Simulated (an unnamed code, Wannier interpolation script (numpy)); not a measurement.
# Strain and the Hall conductivities of Pt, part 2 of 2

Aim: follow the Hall conductivities of Pt as the cell is strained.

unnamed code; PBE, plane waves, spinors with spin–orbit coupling; Wannier interpolation.

So far. Step 7 (Sums over the zone): The model follows the run's bands within 1.5 eV of the Fermi energy to 15 meV r.m.s. and 95 meV at worst, inside the 50 and 400 meV that were set as limits. Step 7 (Sums over the zone): On the meshes from coarse to fine the spin Hall component z:xy at 100 K reads 2212, 2212 and 2204 (hbar/e) S/cm. The last step changes it by under 1 %, so at the Fermi energy the sum has settled for this model.

## (8) The state with spin–orbit coupling, the unnamed code

Level of this step: PBE plane-wave DFT on spinors with spin-orbit coupling, PAW potentials (unnamed code).

The cell is changed (axial strain +0.040, counted from the unstrained cell), and the chain is run anew.

The cell differs from the one that the last finished run ended in (a 2.745 → 2.803 Å, b 2.745 → 2.803 Å, c 2.745 → 2.719 Å, α 60.0 → 61.0°, β 60.0 → 61.0°, γ 60.0 → 58.0°).

Contents of input.yaml:

```yaml
crystal:
  lattice:
    - [0.0, 1.92282065, 2.039336]
    - [1.92282065, 0.0, 2.039336]
    - [1.92282065, 1.92282065, 0.0]
  atoms:
    - { symbol: Pt, position: [0.0, 0.0, 0.0] }
kpoints:
  mp_grid: { grid: [9, 9, 9] }
  band_path:
    path:
      - [0.0, 0.0, 0.0]
      - [0.0, 0.5, 0.5]
      - [0.25, 0.75, 0.5]
      - [0.0, 0.5, 0.0]
      - [0.0, 0.0, 0.0]
      - [0.5, 0.5, 0.0]
    npoints: 15
scf:
  occupations: { method: fermi_dirac, width: 0.05 }
  n_extra_bands: 10
  max_iter: 120
hamiltonian:
  xc: pbe
magnetization:
  noncollinear: true
  spin_orbit: true
output:
  write_bands: true
  eigenvalues: true
checkpoint:
  write: ck
```

The run is started by

```
$ dft run input.yaml --threads 2 --pin off --max-ram 5120MiB --backend cpu --events-out ev --progress --plain --runs-dir out
```

Numbers of over 12 decimals in the logs are rounded to 6 here.

The log of the run:

```text
[...]
Crystal: 1 atoms, lattice volume = 15.080 Å³
Basis set: ecut = 420 eV, 299 PW (Γ)
Bands: 28, of which v1, the nominal top of the filled ones, is band 18 counted from 1 (17 counted from 0)
Symmetry: 16 space group operations + 16 with time reversal
[...]
k-points: 75 of 729
Projection manifold: j_resolved (fully-relativistic pseudo-atomic orbitals)
[...]
k-point 0: bands = [... 14 lower, 20.2593, 20.2593, 21.5949, 21.5949, 22.3606, 22.3606, 38.1002, 38.1002, ... 6 higher]
  k-point 1: bands = [... 14 lower, 20.3463, 20.3463, 21.5506, 21.5506, 22.2390, 22.2390, 38.8142, 38.8142, ... 6 higher]
  k-point 2: bands = [... 14 lower, 20.6239, 20.6239, 21.6570, 21.6570, 22.3016, 22.3016, 37.5569, 37.5569, ... 6 higher]
  k-point 74: bands = [... 14 lower, 23.0680, 23.0680, 23.9840, 23.9840, 26.3852, 26.3852, 30.9534, 30.9534, ... 6 higher]
[key lines of the parts left out:]
SCF converged after 7 iterations
Magnetization: |M| = 0.0000 μB,  M = (+0.0000, +0.0000, +0.0000) μB
Free energy (F): -12557.640529 eV
Fermi energy:    23.472757 eV
```

Wall time 3.4 s (2 threads of Arm Neoverse V2, shared host); peak memory 0.34 GiB.

Read from the output:

```yaml
fermi_energy: 23.47 eV
```

The run, held to time reversal, converged; its Fermi energy lies at 23.47 eV on this program's zero.

## (9) Overlaps and projections

The Wannier step is made anew for this run.

Trial orbitals: Pt 6s, Pt 6p and Pt 5d (18 spinor functions). The windows are counted from the Fermi energy of the run before: outer to 40.8 eV above it, frozen to 3.0 eV.

input.yaml, the sections that differ from step 8:

```yaml
kpoints:
  mp_grid: { grid: [9, 9, 9] }
checkpoint:
  read: ck
output:
  wannier:
    kmesh: [6, 6, 6]
    projections:
      - { species: Pt, l: s, shell: 6 }
      - { species: Pt, l: p, shell: 6 }
      - { species: Pt, l: d, shell: 5 }
    seedname: w
    disentanglement:
      window: [13.06, 64.23]
      frozen_window: [13.06, 26.47]
      conv_tol: 1.0e-07
      mix: 1.0
    minimise: true
    conv_tol: 1.0e-05
    max_iter: 1500
    write_tb: true
# crystal, scf, hamiltonian, magnetization: as in step 8
```

The log of the run:

```text
[...]
Crystal: 1 atoms, lattice volume = 15.080 Å³
Basis set: ecut = 420 eV, 299 PW (Γ)
Bands: 28, of which v1, the nominal top of the filled ones, is band 18 counted from 1 (17 counted from 0)
Symmetry: 16 space group operations + 16 with time reversal
[...]
k-points: 75 of 729
Projection manifold: j_resolved (fully-relativistic pseudo-atomic orbitals)
[...]
WARN: <dir> 974 periodic images of 974 elements of H(R) lie 4.88e-4 to 1.95e-3 Å beyond their element's nearest image, near the 9.77e-4 Å window within which an element is shared among its images; whether they share it moves the interpolated H(k) by 4.2e-2 eV (Frobenius norm, root mean square over the Brillouin zone); at the model's own mesh points H(k) does not change
[key lines of the parts left out:]
SCF converged after 2 iterations
Magnetization: |M| = 0.0000 μB,  M = (+0.0000, +0.0000, +0.0000) μB
Free energy (F): -12557.640529 eV
Fermi energy:    23.472745 eV
```

Wall time 15 s (2 threads); peak memory 0.59 GiB; 28 s of CPU time.

Read from the output:

```yaml
gauge_invariant_spread: 14.27 Å²
total_spread: 17.97 Å²
line_searches_of_the_spread: 36
subspace_iterations: 72
mean_miss_of_frozen_states_between_mesh_points: 0.005257 eV
```

## (10) Sums over the zone

The script again builds its own model from the overlaps and sums it.

Contents of berry.in:

```
seed = w
model = projections
fermi_energy = 23.47276
temperature = 100
threads = 2
electrons = 10
meshes = 30 30 30  60 60 60  90 90 90
reduce_mesh = true
outer_window = 13.06 62.27
frozen_window = 13.06 26.47
subspace_iterations = 15
spread_steps = 150
start = atomic
l_leaves_out = 2  # p shells of the metals
broadening = 0.2
bands_file = bands.tsv
path = 0 0 0  -0 0.5 0.5  0.25 0.75 0.5  -0 0.5 0  0 0 0  0.5 0.5 0
check_window = 1.5
```

The run is started by

```
$ python berry.py berry.in
```

The log of the run:

```text
Wannier interpolation of Berry-phase quantities

 bands 44, functions 18, k-points 216 (6 6 6), neighbours 10
 states in the outer window: 30 to 34; frozen: 10 to 12
 subspace: Omega_I = 14.7422 A^2 after 15 iterations; least singular value of the projections 7.26e-02; spread descent 16 steps; share on the trial orbitals 0.9900
 total spread 23.9369 A^2
   n      centre (A)                     spread (A^2)
   1    0.0000    0.0000    0.0000     1.6247
   2    0.0000    0.0000    0.0000     1.6247
   3    0.0000    0.0000    0.0000     2.0928
   4    0.0000    0.0000    0.0000     2.0928
   5    0.0000    0.0000    0.0000     2.1361
   6    0.0000    0.0000    0.0000     2.1361
[...]
sums are averaged over 32 operations of the point group (16 with time reversal)
 Fermi level of the model for 10 electrons at 100 K: 23.4876 eV (+15 meV from the typed one)

 bands on the path within 1.5 eV of the Fermi level: miss against the run's own, r.m.s. 13.8 meV, largest 88 meV (554 levels)
 model ready after 7 s

 anomalous Hall conductivity at the Fermi level (S/cm)
   mesh            T = 0: yz          zx          xy    |  T: yz          zx          xy       seconds   points summed
   30   30   30          0.0         0.0         0.0  |         0.0         0.0         0.0       6.1     27000
   60   60   60          0.0         0.0         0.0  |         0.0         0.0         0.0       5.0     22032
   90   90   90          0.0         0.0         0.0  |         0.0         0.0         0.0      14.0     62208
 mesh 30 30 30: spin Hall z:xy x:yz y:zx    1864.7    2248.1    2214.3; orbital    1262.9    1688.5    1611.2; Nernst   0.000   0.000   0.000
 mesh 60 60 60: spin Hall z:xy x:yz y:zx    1858.9    2244.1    2209.8; orbital    1261.5    1694.9    1611.6; Nernst   0.000   0.000   0.000
 mesh 90 90 90: spin Hall z:xy x:yz y:zx    1856.3    2245.9    2211.0; orbital    1260.2    1689.1    1615.6; Nernst   0.000   0.000   0.000
 largest part removed by the averaging on the shifted mesh 30 30 30 (noise of model and mesh): ahc 0, shc 11, ohc 14

 at the Fermi level, T = 100 K: states below 10.001, density of states 1.760 /eV a cell
[...]
plasma energies xx yy zz (eV):    8.173    8.173    7.763
[...]
spin Hall conductivity ((hbar/e) S/cm); rows current, columns field
   x         0.0        0.0        0.0
             0.0        0.0     2245.9
             0.0    -2211.0        0.0
   y         0.0        0.0    -2245.9
             0.0        0.0        0.0
          2211.0        0.0        0.0
   z         0.0     1856.3        0.0
         -1856.3        0.0        0.0
             0.0        0.0        0.0
 orbital (atom-centred) Hall conductivity ((hbar/e) S/cm); rows current, columns field
   x         0.0        0.0        0.0
             0.0        0.0     1689.1
             0.0    -1615.6        0.0
   y         0.0        0.0    -1689.1
             0.0        0.0        0.0
          1615.6        0.0        0.0
   z         0.0     1260.2        0.0
         -1260.2        0.0        0.0
             0.0        0.0        0.0
[...]
done after 32 s
```

Elapsed: 32 s, on 2 threads; peak memory 0.36 GiB; 60 s of CPU time.

The model follows the run's bands within 1.5 eV of the Fermi energy to 14 meV r.m.s. and 88 meV at worst, inside the 50 and 400 meV that were set as limits.

On the meshes from coarse to fine the spin Hall component z:xy at 100 K reads 1865, 1859 and 1856 (hbar/e) S/cm. The last step changes it by under 1 %, so at the Fermi energy the sum has settled for this model.

## (11) Side by side

```csv
run,spin Hall conductivity ((hbar/e) S/cm),"miss along the path near the Fermi energy, r.m.s. (eV)",core-minutes
unstrained,2214,0.0127,1.3
volume strain -0.030,2204,0.0148,1.3
axial strain +0.040,1856,0.0138,1.7
```

The runs together, line z:xy. The spin Hall conductivity, z:xy by shift of the Fermi energy, zero at the neutral filling; values in (hbar/e) S/cm:

```csv
shift of the Fermi energy (eV),unstrained,volume strain -0.030,axial strain +0.040
-1.50,-422,-280,-809
-1.35,-160,-117,-546
-1.20,6.1,38.1,-304
-1.05,187,212,-37.9
-0.95,320,336,71.6
-0.80,461,478,286
-0.65,664,679,521
-0.50,871,884,720
-0.35,1129,1135,972
-0.20,1623,1600,1323
-0.05,2134,2120,1794
0.00,2214,2204,1856
0.05,2227,2228,1901
0.20,2106,2113,1863
0.35,1875,1905,1718
0.50,1608,1654,1545
0.65,1359,1409,1379
0.80,1130,1194,1258
0.95,921,977,1112
1.05,825,860,1006
1.20,730,757,850
1.35,651,676,734
1.50,589,615,646
```

The three components z:xy, x:yz and y:zx, in (ħ/e) S/cm:

```csv
run,z:xy,x:yz,y:zx
unstrained,2214,2214,2214
volume strain -0.030,2204,2204,2204
axial strain +0.040,1856,2246,2211
```

## (12) Results

```
spin Hall conductivity z:xy, unstrained           : 2214 (hbar/e) S/cm
spin Hall conductivity z:xy, volume strain -0.030 : 2204 (hbar/e) S/cm
spin Hall conductivity z:xy, axial strain +0.040  : 1856 (hbar/e) S/cm
```

In words: The component that moves most, z:xy, spans 1856 to 2214 (ħ/e) S/cm over the 3 runs whose values stand. The key l_leaves_out is set in some of the runs alone, so the orbital Hall values in their logs rest on different operators. Some of the Wannier steps also ran the program's own minimisation, which adds to their cost and isn't used in the sums. Axial strain changes the main axis by the stated share at fixed volume. Only the intrinsic part is computed; wherever there are carriers, scattering adds side-jump and skew parts of either sign.

[Logs and program files are shortened in this print: banners, set-up blocks, solver, clock and traceback lines can be left out without a mark of their own.]

[Logs are printed without paths, hosts, clocks, repeated set-up lines and the standing remarks that a program may print on its own settings, such as how far it seeks lower states.]

[Hosts, paths, dates, database ids (printed as entryN), source tags and the programs' standing remarks are cut or masked in the printed files.]

[Where a cell is said to come from a database of computed structures, the database is the Materials Project.]

[Lattice constants of own cells that a recipe calls measured were typed without a cited source.]
